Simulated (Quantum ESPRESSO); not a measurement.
**Phonon transport in NaCl (Fm-3m) with pw.x and phono3py**

Aim: the lattice thermal conductivity of NaCl, from forces on displaced supercells.

Experimental results on record:
- thermal conductivity 7.1 W/m/K near room temperature (given in “Combining the AFLOW GIBBS and Elastic Libraries to efficiently and robustly screen thermo-mechanical properties of solids”, 2017, arXiv:1611.05714)
- thermal conductivity 7.1 W/m/K near room temperature (given in “Predicting the lattice thermal conductivity of solids by solving the Boltzmann transport equation: AFLOW - AAPL an automated, accurate and efficient framework”, 2017, arXiv:1611.05481)

Program: Quantum ESPRESSO 7.5. Level of theory: DFT PBEsol, scalar-relativistic, plane waves, GBRV ultrasoft pseudopotentials. Results are calculated unless marked as measured.

The database entry behind the starting cell differs from later determinations by our own check (an axis about 0.4 % short against later determinations), so it need not match the best structure at ambient conditions.

### Step 1. The structure

The structure is cubic, space group Fm-3m (No. 225). The conventional cell has a = 5.620 Å, b = 5.620 Å, c = 5.620 Å, α = 90.00°, β = 90.00°, γ = 90.00°. Nearest to Na lie 6 Cl at 2.81 Å. Cl has 6 Na at 2.81 Å nearest. Farther neighbours and most contacts between anions are not listed.

As a file:

```cif
data_structure
_symmetry_space_group_name_H-M 'P 1'
_symmetry_Int_Tables_number 1
_cell_length_a 3.9739
_cell_length_b 3.9739
_cell_length_c 3.9739
_cell_angle_alpha 60.000
_cell_angle_beta 60.000
_cell_angle_gamma 60.000
_cell_volume 44.38
loop_
_atom_site_label
_atom_site_type_symbol
_atom_site_fract_x
_atom_site_fract_y
_atom_site_fract_z
_atom_site_occupancy
Na1 Na 0.00000 0.00000 0.00000 1
Cl2 Cl 0.50000 0.50000 0.50000 1
```

### Step 2. A first coarse run

Before spending time, one coarse run tells the gap and the pressure of the starting cell.

The input, probe.in:

```
 &control
    calculation='scf',
    prefix='x',
    outdir='./tmp',
    pseudo_dir='./pseudo',
    tprnfor=.true.,
    tstress=.true.,
    verbosity='high',
 /
 &system
    ibrav=0,
    nat=2,
    ntyp=2,
    ecutwfc=45.0,
    ecutrho=270.0,
    occupations='smearing',
    smearing='gaussian',
    degauss=0.01,
 /
 &electrons
    conv_thr=1.0d-07,
    mixing_beta=0.7,
    electron_maxstep=100,
 /
ATOMIC_SPECIES
 Na     22.9898  Na.upf
 Cl     35.4500  Cl.upf
CELL_PARAMETERS angstrom
     0.000000000    2.810000000    2.810000000
     2.810000000    0.000000000    2.810000000
     2.810000000    2.810000000    0.000000000
ATOMIC_POSITIONS crystal
 Na     0.000000000   0.000000000   0.000000000
 Cl     0.500000000   0.500000000   0.500000000
K_POINTS automatic
 6 6 6 0 0 0
```

Started as:

```
$ OMP_NUM_THREADS=1 mpirun -n 8 pw.x -nk 8 -in probe.in > probe.out
```

Output:

```text
Program PWSCF v.7.5

     This program is part of the open-source Quantum ESPRESSO suite
     for quantum simulation of materials; please cite
         "P. Giannozzi et al., J. Phys.:Condens. Matter 21 395502 (2009);
         "P. Giannozzi et al., J. Phys.:Condens. Matter 29 465901 (2017);
         "P. Giannozzi et al., J. Chem. Phys. 152 154105 (2020);
     in publications or presentations arising from this work. More details at

     Message from routine setup:
     using ibrav=0 with symmetry is DISCOURAGED, use correct ibrav instead

     G-vector sticks info
     --------------------
     sticks:   dense  smooth     PW     G-vecs:    dense   smooth      PW
     Sum        1045     691    211                22371    12051    2085

     Using Slab Decomposition

     bravais-lattice index     =            0
     lattice parameter (alat)  =       7.5097  a.u.
     unit-cell volume          =     299.4646 (a.u.)^3
     number of atoms/cell      =            2
     number of atomic types    =            2
     number of electrons       =        16.00
     number of Kohn-Sham states=           12
     kinetic-energy cutoff     =      45.0000  Ry
     charge density cutoff     =     270.0000  Ry
     scf convergence threshold =      1.0E-07
     mixing beta               =       0.7000
     number of iterations used =            8  plain     mixing
     Exchange-correlation= SLA  PW   PSX  PSC
                           (   1   4  10   8   0   0   0)

     celldm(1)=   7.509658  celldm(2)=   0.000000  celldm(3)=   0.000000
     celldm(4)=   0.000000  celldm(5)=   0.000000  celldm(6)=   0.000000

     crystal axes: (cart. coord. in units of alat)
               a(1) = (   0.000000   0.707107   0.707107 )
               a(2) = (   0.707107   0.000000   0.707107 )
               a(3) = (   0.707107   0.707107   0.000000 )

     reciprocal axes: (cart. coord. in units 2 pi/alat)
               b(1) = ( -0.707107  0.707107  0.707107 )
               b(2) = (  0.707107 -0.707107  0.707107 )
               b(3) = (  0.707107  0.707107 -0.707107 )

     PseudoPot. # 1 for Na read from file:
     ./pseudo/Na.upf
     Pseudo is Ultrasoft, Zval =  9.0
     Using radial grid of  819 points,  5 beta functions with:
                l(1) =   0
                l(2) =   0
                l(3) =   1
                l(4) =   1
                l(5) =   2
     Q(r) pseudized with  8 coefficients,  rinner =    1.250   1.250   1.250
                                                       1.250   1.250

     PseudoPot. # 2 for Cl read from file:
     ./pseudo/Cl.upf
     Pseudo is Ultrasoft + core correction, Zval =  7.0
     Using radial grid of  909 points,  6 beta functions with:
                l(1) =   0
                l(2) =   0
                l(3) =   1
                l(4) =   1
                l(5) =   2
                l(6) =   2
     Q(r) pseudized with  8 coefficients,  rinner =    1.300   1.300   1.300
                                                       1.300   1.300

     atomic species   valence    mass     pseudopotential
     Na                9.00    22.98980     Na( 1.00)
     Cl                7.00    35.45000     Cl( 1.00)

     48 Sym. Ops., with inversion, found

                                    s                        frac. trans.

      isym =  1     identity

 cryst.   s( 1) = (     1          0          0      )
                  (     0          1          0      )
                  (     0          0          1      )

 cart.    s( 1) = (  1.0000000 -0.0000000  0.0000000 )
                  ( -0.0000000  1.0000000  0.0000000 )
                  ( -0.0000000  0.0000000  1.0000000 )

      isym =  2     180 deg rotation - cart. axis [0,0,1]

 cryst.   s( 2) = (     0          1         -1      )
                  (     1          0         -1      )
                  (     0          0         -1      )

 cart.    s( 2) = ( -1.0000000  0.0000000  0.0000000 )
                  (  0.0000000 -1.0000000  0.0000000 )
                  (  0.0000000 -0.0000000  1.0000000 )

      isym =  3     180 deg rotation - cart. axis [0,1,0]

 cryst.   s( 3) = (     0         -1          1      )
                  (     0         -1          0      )
                  (     1         -1          0      )

 cart.    s( 3) = ( -1.0000000 -0.0000000 -0.0000000 )
                  (  0.0000000  1.0000000 -0.0000000 )
                  (  0.0000000  0.0000000 -1.0000000 )

      isym =  4     180 deg rotation - cart. axis [1,0,0]

 cryst.   s( 4) = (    -1          0          0      )
                  (    -1          0          1      )
                  (    -1          1          0      )

 cart.    s( 4) = (  1.0000000  0.0000000 -0.0000000 )
                  ( -0.0000000 -1.0000000 -0.0000000 )
                  ( -0.0000000 -0.0000000 -1.0000000 )

      isym =  5     180 deg rotation - cart. axis [1,1,0]

 cryst.   s( 5) = (    -1          0          1      )
[...]
cart.    s( 5) = ( -0.0000000  1.0000000 -0.0000000 )
[...]
isym =  6     180 deg rotation - cart. axis [1,-1,0]

 cryst.   s( 6) = (     0         -1          0      )
[...]
cart.    s( 6) = (  0.0000000 -1.0000000 -0.0000000 )
[...]
isym =  7      90 deg rotation - cart. axis [0,0,-1]

 cryst.   s( 7) = (     0          1          0      )
[...]
cart.    s( 7) = (  0.0000000  1.0000000  0.0000000 )
[...]
isym =  8      90 deg rotation - cart. axis [0,0,1]

 cryst.   s( 8) = (     1          0         -1      )
[...]
cart.    s( 8) = ( -0.0000000 -1.0000000  0.0000000 )
[...]
isym =  9     180 deg rotation - cart. axis [1,0,1]

 cryst.   s( 9) = (    -1          1          0      )
[...]
cart.    s( 9) = (  0.0000000  0.0000000  1.0000000 )
[...]
isym = 10     180 deg rotation - cart. axis [-1,0,1]

 cryst.   s(10) = (     0          0         -1      )
[...]
cart.    s(10) = ( -0.0000000  0.0000000 -1.0000000 )
[...]
isym = 11      90 deg rotation - cart. axis [0,1,0]

 cryst.   s(11) = (     0          0          1      )
[...]
cart.    s(11) = ( -0.0000000 -0.0000000  1.0000000 )
[...]
isym = 12      90 deg rotation - cart. axis [0,-1,0]

 cryst.   s(12) = (     1         -1          0      )
[...]
cart.    s(12) = (  0.0000000 -0.0000000 -1.0000000 )
[...]
1.0000   1.0000   1.0000   1.0000   1.0000   1.0000   1.0000   1.0000
     0.0000   0.0000   0.0000   0.0000

          k = 0.2357 0.0000-0.0000 (  1511 PWs)   bands (ev):

   -47.5695 -19.6596 -19.6544 -19.6544 -11.5376   0.3703   0.8497   0.8497
     7.0982  10.6864  12.5795  12.5796

     occupation numbers
     1.0000   1.0000   1.0000   1.0000   1.0000   1.0000   1.0000   1.0000
     0.0000   0.0000   0.0000   0.0000

          k = 0.3536 0.1179-0.1179 (  1534 PWs)   bands (ev):

   -47.5692 -19.6706 -19.6561 -19.6559 -11.3994  -0.3083   0.6619   0.7035
     8.2250  10.2231  11.5238  12.7855

     occupation numbers
     1.0000   1.0000   1.0000   1.0000   1.0000   1.0000   1.0000   1.0000
     0.0000   0.0000   0.0000   0.0000

          k =-0.2357-0.4714 0.4714 (  1517 PWs)   bands (ev):

   -47.5689 -19.6796 -19.6583 -19.6562 -11.2811  -0.7784   0.4298   0.6526
     8.7344  10.7870  11.2463  12.4039

     occupation numbers
     1.0000   1.0000   1.0000   1.0000   1.0000   1.0000   1.0000   1.0000
     0.0000   0.0000   0.0000   0.0000

          k =-0.1179-0.3536 0.3536 (  1526 PWs)   bands (ev):

   -47.5690 -19.6776 -19.6594 -19.6546 -11.3077  -0.6640   0.3793   0.7425
     8.7487  10.9001  11.1064  12.3567

     occupation numbers
     1.0000   1.0000   1.0000   1.0000   1.0000   1.0000   1.0000   1.0000
     0.0000   0.0000   0.0000   0.0000

          k = 0.0000-0.2357 0.2357 (  1530 PWs)   bands (ev):

[...]
occupation numbers
[...]
k = 0.4714 0.0000-0.0000 (  1544 PWs)   bands (ev):

[...]
occupation numbers
[...]
k =-0.1179-0.5893 0.5893 (  1533 PWs)   bands (ev):

[...]
occupation numbers
[...]
k =-0.0000-0.4714 0.4714 (  1516 PWs)   bands (ev):

[...]
occupation numbers
[...]
k =-0.7071 0.0000 0.0000 (  1524 PWs)   bands (ev):

   -47.5687 -19.6741 -19.6611 -19.6611 -11.2436  -0.7123   0.4004   0.4004
     8.4622   8.8689  12.2265  15.7387

     occupation numbers
     1.0000   1.0000   1.0000   1.0000   1.0000   1.0000   1.0000   1.0000
     0.0000   0.0000   0.0000   0.0000

          k =-0.2357-0.4714 0.7071 (  1536 PWs)   bands (ev):

   -47.5689 -19.6734 -19.6618 -19.6572 -11.2957  -0.4997   0.2431   0.5783
     9.2938  10.0128  10.7107  13.1757

     occupation numbers
     1.0000   1.0000   1.0000   1.0000   1.0000   1.0000   1.0000   1.0000
     0.0000   0.0000   0.0000   0.0000

          k =-0.1179-0.3536 0.5893 (  1536 PWs)   bands (ev):

   -47.5687 -19.6740 -19.6643 -19.6589 -11.2427  -0.5110  -0.0072   0.4656
     9.7645  10.0955  10.8361  12.7429

     occupation numbers
     1.0000   1.0000   1.0000   1.0000   1.0000   1.0000   1.0000   1.0000
     0.0000   0.0000   0.0000   0.0000

          k =-0.7071 0.2357 0.0000 (  1536 PWs)   bands (ev):

   -47.5687 -19.6709 -19.6643 -19.6628 -11.2301  -0.4781   0.0696   0.2763
     9.3262   9.7143  11.3788  12.9658

     occupation numbers
     1.0000   1.0000   1.0000   1.0000   1.0000   1.0000   1.0000   1.0000
     0.0000   0.0000   0.0000   0.0000

     the Fermi energy is     4.7187 ev

!    total energy              =    -128.63269596 Ry
     estimated scf accuracy    <          1.5E-10 Ry
     smearing contrib. (-TS)   =      -0.00000000 Ry
     internal energy E=F+TS    =    -128.63269596 Ry

     The total energy is F=E-TS. E is the sum of the following terms:
     one-electron contribution =     -81.20038350 Ry
     hartree contribution      =      45.16773291 Ry
     xc contribution           =     -23.54915994 Ry
     ewald contribution        =     -69.05088543 Ry

     convergence has been achieved in   7 iterations

     negative rho (up, down):  1.473E-02 0.000E+00

     Forces acting on atoms (cartesian axes, Ry/au):

     atom    1 type  1   force =    -0.00000000    0.00000000   -0.00000000
     atom    2 type  2   force =     0.00000000   -0.00000000   -0.00000000
     The non-local contrib.  to forces
     atom    1 type  1   force =    -0.00000000    0.00000000    0.00000000
     atom    2 type  2   force =     0.00000000    0.00000000   -0.00000000
     The ionic contribution  to forces
     atom    1 type  1   force =    -0.00000000   -0.00000000   -0.00000000
     atom    2 type  2   force =    -0.00000000    0.00000000   -0.00000000
     The local contribution  to forces
     atom    1 type  1   force =     0.00000000    0.00000000   -0.00000000
     atom    2 type  2   force =     0.00000000    0.00000000    0.00000000
     The core correction contribution to forces
     atom    1 type  1   force =     0.00000000    0.00000000    0.00000000
     atom    2 type  2   force =     0.00000000   -0.00000000    0.00000000
     The Hubbard contrib.    to forces
     atom    1 type  1   force =     0.00000000    0.00000000    0.00000000
     atom    2 type  2   force =     0.00000000    0.00000000    0.00000000
     The SCF correction term to forces
     atom    1 type  1   force =    -0.00000000    0.00000000    0.00000000
     atom    2 type  2   force =     0.00000000   -0.00000000    0.00000000

     Total force =     0.000000     Total SCF correction =     0.000000

     Computing stress (Cartesian axis) and pressure

     negative rho (up, down):  1.473E-02 0.000E+00
          total   stress  (Ry/bohr**3)                   (kbar)     P=       -1.60
  -0.00001087  -0.00000000  -0.00000000           -1.60       -0.00       -0.00
  -0.00000000  -0.00001087  -0.00000000           -0.00       -1.60       -0.00
  -0.00000000  -0.00000000  -0.00001087           -0.00       -0.00       -1.60

     kinetic stress (kbar)   9298.24     -0.00     -0.00
                               -0.00   9298.24     -0.00
                               -0.00     -0.00   9298.24

     local   stress (kbar)  14286.66      0.00      0.00
                                0.00  14286.66      0.00
                                0.00      0.00  14286.66

     nonloc. stress (kbar) -16334.53     -0.00     -0.00
                               -0.00 -16334.53      0.00
                               -0.00      0.00 -16334.53

     hartree stress (kbar)   7395.87      0.00      0.00
                                0.00   7395.87      0.00
                                0.00      0.00   7395.87

     exc-cor stress (kbar)  -1491.52     -0.00      0.00
                               -0.00  -1491.52      0.00
                                0.00      0.00  -1491.52

     corecor stress (kbar)  -1849.77      0.00     -0.00
                                0.00  -1849.77     -0.00
                               -0.00     -0.00  -1849.77

     ewald   stress (kbar) -11306.55      0.00      0.00
                                0.00 -11306.55      0.00
                                0.00      0.00 -11306.55

     hubbard stress (kbar)      0.00      0.00      0.00
                                0.00      0.00      0.00
                                0.00      0.00      0.00

     DFT-D   stress (kbar)      0.00      0.00      0.00
[...]
XDM     stress (kbar)      0.00      0.00      0.00
[...]
dft-nl  stress (kbar)      0.00      0.00      0.00
                                0.00      0.00      0.00
                                0.00      0.00      0.00

     TS-vdW  stress (kbar)      0.00      0.00      0.00
                                0.00      0.00      0.00
                                0.00      0.00      0.00

     MDB     stress (kbar)      0.00      0.00      0.00
                                0.00      0.00      0.00
                                0.00      0.00      0.00

     3D-RISM stress (kbar)      0.00      0.00      0.00
                                0.00      0.00      0.00
                                0.00      0.00      0.00

     Writing all to output data dir ./tmp/x.save/ :
     XML data file, charge density, pseudopotentials, collected wavefunctions

   JOB DONE.
```

Wall time 3.4 s (8 MPI ranks of Arm Neoverse N1, shared host).

This step gave:

```
volume per atom   : 22.19 Å³
pressure          : -0.16 GPa
gap on the k-mesh : 4.971 eV
```

The start is under -0.16 GPa at this level and looks like an insulator or semiconductor on this mesh.

(Part 1 of 5 ends here.)

[Logs are printed without paths, hosts, clocks, repeated set-up lines and the standing remarks that a program may print on its own settings, such as how far it seeks lower states.]

[Hosts, paths, dates, database ids (printed as entryN), source tags and the programs' standing remarks are cut or masked in the printed files.]

[A step with changed settings may run another functional than the one named; its input shows which.]

[Of the runs on displaced cells, only some may be shown.]
